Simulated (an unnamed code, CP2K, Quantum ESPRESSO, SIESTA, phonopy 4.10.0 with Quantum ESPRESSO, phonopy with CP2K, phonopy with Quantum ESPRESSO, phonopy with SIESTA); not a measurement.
# PtS2 (P-3m1): frozen phonons in the unit cell

Wanted: relaxed cell and Γ modes of PtS2 (P-3m1), from more than one program.

Main program and level: Quantum ESPRESSO 7.5; DFT LDA, scalar-relativistic, plane waves, JTH PAW pseudopotentials (first level).

## Step 1: The structure

It takes space group P-3m1 (No. 164, trigonal). Conventional cell: a = 3.543 Å, b = 3.543 Å, c = 5.039 Å, α = 90.00°, β = 90.00°, γ = 120.00°. Nearest to Pt lie 6 S at 2.34 Å. S has 3 Pt at 2.34 Å nearest. Farther neighbours and most contacts between anions are not listed.

## Step 2: A probe with smearing

A cheap run with smearing and empty bands tells whether the crystal has a gap, which sets the smearing width and the k meshes later on.

This step: DFT LDA, scalar-relativistic, plane waves, PAW (unnamed code).

input.yaml reads:

```yaml
crystal:
  lattice:
    - [3.5432, 0.0, 0.0]
    - [-1.7716, 3.06850121, 0.0]
    - [0.0, 0.0, 5.0388]
  atoms:
    - { symbol: Pt, position: [0.0, 0.0, 0.0] }
    - { symbol: S, position: [0.33333333, 0.66666667, 0.227] }
    - { symbol: S, position: [0.66666667, 0.33333333, 0.773] }
kpoints:
  mp_grid: { grid: [6, 6, 4] }
hamiltonian:
  xc: lda
scf:
  occupations: { method: gaussian, width: 0.1 }
output:
  forces: true
  stress: true
  eigenvalues: true
```

Started as:

```sh
$ dft run input.yaml --threads 4 --pin off --max-ram 9216MiB --backend cpu --events-out ev --progress --plain --runs-dir out
```

Numbers of over 12 decimals in the logs are rounded to 6 here.

What it wrote:

```text
Engine: dft, x86_64-unknown-linux-gnu
Pseudopotentials: kind: paw
Pseudopotential: Pt, paw, valence charge 18, recommended cutoff 420 eV (normal), Pt.paw
Pseudopotential: S, paw, valence charge 6, recommended cutoff 420 eV (normal), S.paw
Functional definition: SPW92
  exchange = slater_x
  correlation = pw_c
Crystal: 3 atoms, lattice volume = 54.783 Å³
Basis set: ecut = 420 eV, 1043 PW (Γ)
Bands: 19, of which v1, the nominal top of the filled ones, is band 15 counted from 1 (14 counted from 0)
Symmetry: 12 space group operations
Space group: P-3m1 (ITA 164), of the structure as read, at distance tolerance 3.8e-5 Å
k-points: 24 of 144
Non-local potential: Pt, projectors of the file, l = 0: 3, l = 1: 2, l = 2: 2, l = 3: 1
Non-local potential: S, projectors of the file, l = 0: 2, l = 1: 2, l = 2: 2
PAW form: soft (Blöchl's): semilocal exchange-correlation on the pseudo side does not see the compensation charge
[...]
E_core_change = 0.770265  (= ΣΔE_core)
  E_smearing   = -0.000000  (= −TS)
  E_closure    = 0.000000  (closes the sum)
  Σ components = -13985.299439   (vs F -13985.299439, Δ=0.00e0)
--- Forces (eV/Å), atoms counted from 1 ---
  atom   1  Pt     0.00000000     0.00000000     0.00000000
  atom   2  S      0.00000000    -0.00000000     0.80864875
  atom   3  S     -0.00000000     0.00000000    -0.80864875
  max |Σ_I F_I| component: 4.63e-18 eV/Å
--- Stress (GPa, compression-positive) ---
        3.728296      -0.000000      -0.000000
       -0.000000       3.728296       0.000000
       -0.000000       0.000000       3.444913
  P = ⅓ Tr σ = 3.6338 GPa (36.338 kbar)
--- Band table (eV; the first three rows and the last of 24) ---
  k-point 0: bands = [... 11 lower, 8.9124, 9.5849, 9.5849, 10.5902, 13.1469, 13.1469, 15.3360, 16.1997]
  k-point 1: bands = [... 11 lower, 8.6565, 9.4885, 9.4885, 10.1256, 13.3803, 13.3803, 15.5452, 17.0874]
  k-point 2: bands = [... 11 lower, 8.1536, 9.3970, 9.3970, 9.8219, 13.6293, 13.6293, 16.0235, 17.8533]
  k-point 23: bands = [... 11 lower, 7.1007, 7.1469, 8.8286, 8.8286, 12.9009, 12.9009, 17.8570, 18.3557]
[key lines of the parts left out:]
SCF converged after 7 iterations
Free energy (F): -13985.299439 eV
Fermi energy:    11.141026 eV
```

It took 0.53 s on 4 threads of Intel Xeon Platinum 8375C at 2.90GHz (Ice Lake), shared host; peak memory 0.37 GiB; 1.4 s of CPU time.

Worked out from the results:

```
pressure          : 3.634 GPa
gap on the k-mesh : 0.8524 eV
volume per atom   : 18.26 Å³
```

A gap of 0.85 eV opens on this mesh, so the crystal is taken as an insulator; the start stands at 3.6 GPa.

## Step 3: The level's own cell, Quantum ESPRESSO LDA

A level has its own equilibrium cell, which is sought here; levels that aren't relaxed below take the first one's cell. Plane waves with JTH PAW potentials: the basis doesn't move with the atoms and converges with the cutoff.

This step: DFT LDA, scalar-relativistic, plane waves, JTH PAW pseudopotentials (Quantum ESPRESSO 7.5).

relax.py reads:

```python
import os
import numpy as np
from ase.io import read, write
from ase.calculators.espresso import Espresso, EspressoProfile
from ase.constraints import FixSymmetry
from ase.optimize import BFGS
from ase.filters import FrechetCellFilter

def calculator(label):
    return Espresso(profile=EspressoProfile(command='mpirun -n 4 pw.x -nk 4', pseudo_dir=os.path.abspath('pseudo')), directory=label,
                    pseudopotentials={'Pt': 'Pt.upf', 'S': 'S.upf'}, kpts=(9, 9, 6),
                    input_data=dict(ecutwfc=54.0, ecutrho=270.0, occupations='smearing', smearing='gaussian', degauss=0.002, conv_thr=1e-10,
                                    mixing_beta=0.7, electron_maxstep=200, tprnfor=True, tstress=True))

atoms = read('POSCAR')
atoms.set_constraint(FixSymmetry(atoms, symprec=1e-3))
atoms.calc = calculator('relax')
opt = BFGS(FrechetCellFilter(atoms), trajectory='relax.traj')
if not opt.run(fmax=0.002, steps=80):
    raise RuntimeError('relaxation not converged')
print('cell', atoms.cell.cellpar().round(4), 'volume per atom', round(atoms.get_volume() / len(atoms), 4))
```

POSCAR reads:

```
Pt S 
 1.0000000000000000
     3.5432000000000001    0.0000000000000000    0.0000000000000000
    -1.7716000000000001    3.0685012100000000    0.0000000000000000
     0.0000000000000000    0.0000000000000000    5.0388000000000002
 Pt  S  
   1   2
Direct
  0.0000000000000000  0.0000000000000000  0.0000000000000000
  0.3333333299999999  0.6666666699999999  0.2270000000000000
  0.6666666700000000  0.3333333299999999  0.7730000000000000
```

Started as:

```sh
$ python relax.py
```

What it wrote:

```text
[banners, grids, parts of the stress and lines that vanish by symmetry left out]
[clock times left out]
Step          Energy          fmax
BFGS:    0   -11627.387757        0.859042
BFGS:    1   -11627.411992        0.590082
BFGS:    2   -11627.429928        0.168300
BFGS:    3   -11627.432006        0.190048
[...]
BFGS:   13   -11627.488020        0.010899
BFGS:   14   -11627.488039        0.000352
cell [  3.5631   3.5631   4.5324  90.      90.     120.    ] volume per atom 16.6107
```

Hardware: 4 MPI ranks.

Relaxation path:

```tsv
step	energy less that of the first step (eV)	largest force (eV/Å)	volume (Å³)
1	0.0000	0.8590	54.78
2	-0.0242	0.5889	55.14
3	-0.0422	0.1574	55.60
4	-0.0442	0.1019	55.53
5	-0.0522	0.0659	54.85
6	-0.0561	0.0876	54.19
7	-0.0584	0.0354	53.62
8	-0.0600	0.0205	53.30
9	-0.0639	0.1181	52.69
10	-0.0719	0.2473	51.52
11	-0.0835	0.3387	49.84
12	-0.0931	0.2747	49.49
13	-0.0998	0.0723	49.81
14	-0.1003	0.0121	49.84
15	-0.1003	0.0004	49.83
```

```tsv
conventional cell, symmetrised	before	after	change
a (Å)	3.543	3.563	+0.6 %
b (Å)	3.543	3.563	+0.6 %
c (Å)	5.039	4.532	-10.1 %
volume (Å³/atom)	18.26	16.61	-9.0 %
```

The atoms that moved most (Å, as changes of fractional coordinates times the final cell):

```tsv
atom	dx	dy	dz	length
S3	0.000	0.000	-0.161	0.161
S2	0.000	0.000	0.161	0.161
```

The relaxed structure:

```cif
data_structure
_symmetry_space_group_name_H-M 'P 1'
_symmetry_Int_Tables_number 1
_cell_length_a 3.5631
_cell_length_b 3.5631
_cell_length_c 4.5324
_cell_angle_alpha 90.000
_cell_angle_beta 90.000
_cell_angle_gamma 120.000
_cell_volume 49.83
loop_
_atom_site_label
_atom_site_type_symbol
_atom_site_fract_x
_atom_site_fract_y
_atom_site_fract_z
_atom_site_occupancy
Pt1 Pt 0.00000 0.00000 0.00000 1
S2 S 0.33333 0.66667 0.26248 1
S3 S 0.66667 0.33333 0.73752 1
```

Worked out from the results:

- volume per atom: 16.61 Å³

The cutoff is raised for this step, since the stress converges more slowly than the forces and a low one would shrink the cell.

## Step 4: Forces on displaced atoms, Quantum ESPRESSO LDA (own cell)

At the zone centre all cells move alike, so single atoms of the unit cell are moved, by 0.01 Å along the few directions that symmetry leaves unlike.

forces.py reads:

```python
import os
import numpy as np
from ase.io import read, write
from ase.calculators.espresso import Espresso, EspressoProfile
from glob import glob

def calculator(label):
    return Espresso(profile=EspressoProfile(command='mpirun -n 4 pw.x -nk 4', pseudo_dir=os.path.abspath('pseudo')), directory=label,
                    pseudopotentials={'Pt': 'Pt.upf', 'S': 'S.upf'}, kpts=(9, 9, 6),
                    input_data=dict(ecutwfc=40.0, ecutrho=200.0, occupations='smearing', smearing='gaussian', degauss=0.002, conv_thr=1e-10,
                                    mixing_beta=0.7, electron_maxstep=200, tprnfor=True, tstress=False))

forces = []
for name in sorted(glob('POSCAR-*')):
    atoms = read(name, format='vasp')
    atoms.calc = calculator(name.replace('POSCAR', 'disp'))
    forces.append(atoms.get_forces())
    print(name, 'energy', round(atoms.get_potential_energy(), 6), 'eV  largest force', round(float(abs(forces[-1]).max()), 5), 'eV/A', flush=True)
np.save('forces.npy', np.array(forces))
```

POSCAR reads:

```
Pt S 
 1.0000000000000000
     3.5630773245676002    0.0000000000000000    0.0000000000000000
    -1.7815386872837995    3.0857154642900761    0.0000000000000000
     0.0000000000000000    0.0000000000000000    4.5323853999999999
 Pt  S  
   1   2
Direct
  0.0000000000000000  0.0000000000000000  0.0000000000000000
  0.3333333333333333  0.6666666666666665  0.2624788000000000
  0.6666666666666667  0.3333333333333333  0.7375212000000000
```

displace.py reads:

```python
import phonopy
from phonopy.interface.calculator import read_crystal_structure, write_supercells_with_displacements

cell, info = read_crystal_structure('POSCAR', interface_mode='vasp')
ph = phonopy.Phonopy(cell, supercell_matrix=[1, 1, 1], primitive_matrix='P')
ph.generate_displacements(distance=0.01)
write_supercells_with_displacements('vasp', ph.supercell, ph.supercells_with_displacements)
ph.save('phonopy_disp.yaml')
print(len(ph.supercells_with_displacements), 'displaced supercells of', len(ph.supercell), 'atoms')
```

Started as:

```sh
$ python displace.py
$ python forces.py
```

What it wrote:

```text
POSCAR-001 energy -11627.478193 eV  largest force 0.1472 eV/A
POSCAR-002 energy -11627.478592 eV  largest force 0.08754 eV/A
POSCAR-003 energy -11627.478543 eV  largest force 0.09432 eV/A
```

Hardware: 4 MPI ranks.

The largest force components lie between 0.088 and 0.15 eV/Å. The forces are taken at 40 Ry, well under the cutoff of the relaxation, so they carry a larger basis error.

## Step 5: From forces to phonons, Quantum ESPRESSO LDA (own cell)

Forces over shifts give the constants, symmetry fills in the rest, and the drift of the forces is removed so that the acoustic modes vanish at Γ.

phonons.py reads:

```python
import numpy as np
import phonopy

ph = phonopy.load('phonopy_disp.yaml', produce_fc=False, is_nac=False)
f = np.load('forces.npy')
ph.forces = f - f.mean(axis=1, keepdims=True)
ph.produce_force_constants()
ph.symmetrize_force_constants()
ph.run_qpoints([[0, 0, 0]])
print('THz', np.round(ph.qpoints.frequencies[0], 3))
ph.set_irreps([0, 0, 0], degeneracy_tolerance=0.05)
ph.show_irreps()
```

Started as:

```sh
$ python phonons.py
```

What it wrote:

```text
THz [-0.     0.     0.     8.815  8.815  9.407  9.407  9.738 10.244]

-------------------------------
  Irreducible representations
-------------------------------
q-point: [0. 0. 0.]
Point group: -3m
Point group at q-point: -3m

Original rotation matrices:

     1         2         3         4         5         6
 --------  --------  --------  --------  --------  --------
  1  0  0  -1  0  0   0 -1  0   0  1  0  -1  1  0   1 -1  0
  0  1  0   0 -1  0   1 -1  0  -1  1  0  -1  0  0   1  0  0
  0  0  1   0  0 -1   0  0  1   0  0 -1   0  0  1   0  0 -1

     7         8         9        10        11        12
 --------  --------  --------  --------  --------  --------
  0  1  0   0 -1  0   1 -1  0  -1  1  0  -1  0  0   1  0  0
  1  0  0  -1  0  0   0 -1  0   0  1  0  -1  1  0   1 -1  0
  0  0 -1   0  0  1   0  0 -1   0  0  1   0  0 -1   0  0  1

Transformation matrix:

 1.000  0.000  0.000
 0.000  1.000  0.000
 0.000  0.000  1.000

Rotation matrices after transformation matrix:

     E         i        C3        S6        C3        S6
 --------  --------  --------  --------  --------  --------
  1  0  0  -1  0  0   0 -1  0   0  1  0  -1  1  0   1 -1  0
  0  1  0   0 -1  0   1 -1  0  -1  1  0  -1  0  0   1  0  0
  0  0  1   0  0 -1   0  0  1   0  0 -1   0  0  1   0  0 -1

    C2'       sgd       C2'       sgd       C2'       sgd
 --------  --------  --------  --------  --------  --------
  0  1  0   0 -1  0   1 -1  0  -1  1  0  -1  0  0   1  0  0
  1  0  0  -1  0  0   0 -1  0   0  1  0  -1  1  0   1 -1  0
  0  0 -1   0  0  1   0  0 -1   0  0  1   0  0 -1   0  0  1

Character table:

  1 (  -0.000): Not found. Try adjusting tolerance value in IRREPS.
    ( 3,   0.0) ( 3, 180.0) ( 0,   0.0) ( 0,   0.0) ( 0,   0.0) ( 0,   0.0)
    ( 1, 180.0) ( 1,   0.0) ( 1, 180.0) ( 1,   0.0) ( 1, 180.0) ( 1,   0.0)

  4 (   8.815): Eg
    ( 2,   0.0) ( 2,   0.0) ( 1, 180.0) ( 1, 180.0) ( 1, 180.0) ( 1, 180.0)
    ( 0,   0.0) ( 0,   0.0) ( 0,   0.0) ( 0,   0.0) ( 0,   0.0) ( 0,   0.0)

  6 (   9.407): Eu
    ( 2,   0.0) ( 2, 180.0) ( 1, 180.0) ( 1,   0.0) ( 1, 180.0) ( 1,   0.0)
    ( 0,   0.0) ( 0,   0.0) ( 0,   0.0) ( 0,   0.0) ( 0,   0.0) ( 0,   0.0)

  8 (   9.738): A2u
    ( 1,   0.0) ( 1, 180.0) ( 1,   0.0) ( 1, 180.0) ( 1,   0.0) ( 1, 180.0)
    ( 1, 180.0) ( 1,   0.0) ( 1, 180.0) ( 1,   0.0) ( 1, 180.0) ( 1,   0.0)

  9 (  10.244): A1g
    ( 1,   0.0) ( 1,   0.0) ( 1,   0.0) ( 1,   0.0) ( 1,   0.0) ( 1,   0.0)
    ( 1,   0.0) ( 1,   0.0) ( 1,   0.0) ( 1,   0.0) ( 1,   0.0) ( 1,   0.0)
```

Worked out from the results:

```yaml
highest_optical_zone_centre_mode_no_lo_to_term: 341.7 cm⁻¹
lowest_optical_zone_centre_mode: 294.1 cm⁻¹
```

No LO-TO term; unit eigenvectors of the mass-weighted matrix. Modes at Γ, with each element's share of the kinetic energy:

```tsv
mode	frequency (cm⁻¹)	Pt %	S %
1	0.0	75	25
2	0.0	75	25
3	0.0	75	25
4	294.0	0	100
5	294.0	0	100
6	313.8	25	75
7	313.8	25	75
8	324.8	25	75
9	341.7	0	100
```

Displacements in mode 4 (294.0 cm⁻¹), the largest set to 1:
```
Pt1  0.00  0.00  0.00
S2   1.00  0.26  0.00
S3  -1.00 -0.26  0.00
```

Displacements in mode 6 (313.8 cm⁻¹), the largest set to 1:
```
Pt1 -0.33  0.00  0.00
S2   1.00  0.00  0.00
S3   1.00  0.00  0.00
```

The lowest optical mode at Γ lies at 294 cm⁻¹.

## Step 6: Relaxing the cell, SIESTA LDA SZP

A level has its own equilibrium cell, which is sought here; levels that aren't relaxed below take the first one's cell. Strictly confined atomic orbitals (SZP) keep the basis small; forces then carry an error of the basis and a ripple from the real-space grid.

This step: DFT LDA, numerical atomic orbitals (SZP), PseudoDojo norm-conserving pseudopotentials converted to PSML (SIESTA 5.4.2).

relax.py reads:

```python
import os
import numpy as np
from ase.io import read, write
from ase.units import Rydberg
from ase.calculators.siesta import Siesta
from ase.calculators.siesta.parameters import Species
from ase.constraints import FixSymmetry
from ase.optimize import BFGS
from ase.filters import FrechetCellFilter

def calculator(label):
    return Siesta(label='siesta', directory=label, command='mpirun -n 4 siesta < PREFIX.fdf > PREFIX.out', xc='PW92', basis_set='SZP',
                  energy_shift=0.005 * Rydberg, mesh_cutoff=800 * Rydberg, spin='non-polarized', pseudo_path=os.path.abspath('pseudo'), symlink_pseudos=True,
                  species=[Species(symbol=e, basis_set='SZP', pseudopotential=e + '.psml') for e in ['Pt', 'S']],
                  fdf_arguments={'kgrid.MonkhorstPack': ['9 0 0 0.0', '0 9 0 0.0', '0 0 6 0.0'], 'SCF.DM.Tolerance': 1e-6, 'MaxSCFIterations': 200, 'SCF.MustConverge': True,
                                 'ElectronicTemperature': '0.01 eV', 'SCF.Mixer.Weight': 0.2, 'SCF.Mixer.History': 8, 'Diag.ParallelOverK': True,
                                 'Grid.CellSampling': ['0.5 0.5 0.0', '0.5 0.0 0.5', '0.0 0.5 0.5']})

atoms = read('POSCAR')
atoms.set_constraint(FixSymmetry(atoms, symprec=1e-3))
atoms.calc = calculator('relax')
opt = BFGS(FrechetCellFilter(atoms), trajectory='relax.traj')
if not opt.run(fmax=0.002, steps=80):
    raise RuntimeError('relaxation not converged')
print('cell', atoms.cell.cellpar().round(4), 'volume per atom', round(atoms.get_volume() / len(atoms), 4))
```

POSCAR is that of step 4.

Started as:

```sh
$ python relax.py
```

What it wrote:

```text
[clock times left out]
Step          Energy          fmax
BFGS:    0    -4157.563363        0.702186
BFGS:    1    -4157.578850        0.475177
BFGS:    2    -4157.590074        0.125497
BFGS:    3    -4157.591142        0.149972
BFGS:    4    -4157.594386        0.178338
BFGS:    5    -4157.595584        0.141590
[...]
BFGS:   10    -4157.598645        0.045663
BFGS:   11    -4157.598788        0.012238
BFGS:   12    -4157.598801        0.001603
cell [  3.5741   3.5741   4.4417  90.      90.     120.    ] volume per atom 16.3796
```

Relaxation path:

```tsv
step	energy less that of the first step (eV)	largest force (eV/Å)	volume (Å³)
1	0.0000	0.7022	49.83
2	-0.0155	0.4745	50.08
3	-0.0267	0.1121	50.39
4	-0.0278	0.0668	50.34
5	-0.0310	0.0491	49.95
6	-0.0322	0.0559	49.65
7	-0.0328	0.0207	49.45
8	-0.0331	0.0073	49.37
9	-0.0338	0.0446	49.24
10	-0.0347	0.0632	49.12
11	-0.0353	0.0406	49.07
12	-0.0354	0.0121	49.11
13	-0.0354	0.0013	49.14
```

```tsv
conventional cell, symmetrised	before	after	change
a (Å)	3.563	3.574	+0.3 %
b (Å)	3.563	3.574	+0.3 %
c (Å)	4.532	4.442	-2.0 %
volume (Å³/atom)	16.61	16.38	-1.4 %
```

The atoms that moved most (Å, as changes of fractional coordinates times the final cell):

```tsv
atom	dx	dy	dz	length
S2	0.000	0.000	0.057	0.057
S3	0.000	0.000	-0.057	0.057
```

The relaxed structure:

```cif
data_structure
_symmetry_space_group_name_H-M 'P 1'
_symmetry_Int_Tables_number 1
_cell_length_a 3.5741
_cell_length_b 3.5741
_cell_length_c 4.4417
_cell_angle_alpha 90.000
_cell_angle_beta 90.000
_cell_angle_gamma 120.000
_cell_volume 49.14
loop_
_atom_site_label
_atom_site_type_symbol
_atom_site_fract_x
_atom_site_fract_y
_atom_site_fract_z
_atom_site_occupancy
Pt1 Pt 0.00000 0.00000 0.00000 1
S2 S 0.33333 0.66667 0.27535 1
S3 S 0.66667 0.33333 0.72465 1
```

Worked out from the results:

```yaml
volume_per_atom: 16.38 Å³
```

Its volume is 1.4 % below that of the first level.

## Step 7: Displaced cells, SIESTA LDA SZP (own cell)

forces.py reads:

```python
import os
import numpy as np
from ase.io import read, write
from ase.units import Rydberg
from ase.calculators.siesta import Siesta
from ase.calculators.siesta.parameters import Species
from glob import glob

def calculator(label):
    return Siesta(label='siesta', directory=label, command='mpirun -n 4 siesta < PREFIX.fdf > PREFIX.out', xc='PW92', basis_set='SZP',
                  energy_shift=0.005 * Rydberg, mesh_cutoff=800 * Rydberg, spin='non-polarized', pseudo_path=os.path.abspath('pseudo'), symlink_pseudos=True,
                  species=[Species(symbol=e, basis_set='SZP', pseudopotential=e + '.psml') for e in ['Pt', 'S']],
                  fdf_arguments={'kgrid.MonkhorstPack': ['9 0 0 0.0', '0 9 0 0.0', '0 0 6 0.0'], 'SCF.DM.Tolerance': 1e-6, 'MaxSCFIterations': 200, 'SCF.MustConverge': True,
                                 'ElectronicTemperature': '0.01 eV', 'SCF.Mixer.Weight': 0.2, 'SCF.Mixer.History': 8, 'Diag.ParallelOverK': True,
                                 'Grid.CellSampling': ['0.5 0.5 0.0', '0.5 0.0 0.5', '0.0 0.5 0.5']})

forces = []
for name in sorted(glob('POSCAR-*')):
    atoms = read(name, format='vasp')
    atoms.calc = calculator(name.replace('POSCAR', 'disp'))
    forces.append(atoms.get_forces())
    print(name, 'energy', round(atoms.get_potential_energy(), 6), 'eV  largest force', round(float(abs(forces[-1]).max()), 5), 'eV/A', flush=True)
np.save('forces.npy', np.array(forces))
```

POSCAR reads:

```
Pt S 
 1.0000000000000000
     3.5741293171990955    0.0000000000000000    0.0000000000000000
    -1.7870646835995478    3.0952867706713896    0.0000000000000000
     0.0000000000000000    0.0000000000000000    4.4417399999999994
 Pt  S  
   1   2
Direct
  0.0000000000000000  0.0000000000000000  0.0000000000000000
  0.3333333333333334  0.6666666666666667  0.2753492000000000
  0.6666666666666666  0.3333333333333334  0.7246508000000000
```

displace.py is that of step 4.

Started as:

```sh
$ python displace.py
$ python forces.py
```

What it wrote:

```text
POSCAR-001 energy -4157.597217 eV  largest force 0.15147 eV/A
POSCAR-002 energy -4157.597647 eV  largest force 0.09863 eV/A
POSCAR-003 energy -4157.59761 eV  largest force 0.10316 eV/A
```

Numbers from this step:

```yaml
net_force_left_over_by_displaced_cell: 1.90e-4, 1.90e-4, 8.00e-5 eV/Å
```

The largest force components lie between 0.099 and 0.15 eV/Å.

(Part 1 of 3 ends here.)

[Host names and launcher messages were left out of these logs when they were recorded.]

[Logs are printed without paths, hosts, clocks, repeated set-up lines and the standing remarks that a program may print on its own settings, such as how far it seeks lower states.]

[Hosts, paths, dates, database ids (printed as entryN), source tags and the programs' standing remarks are cut or masked in the printed files.]
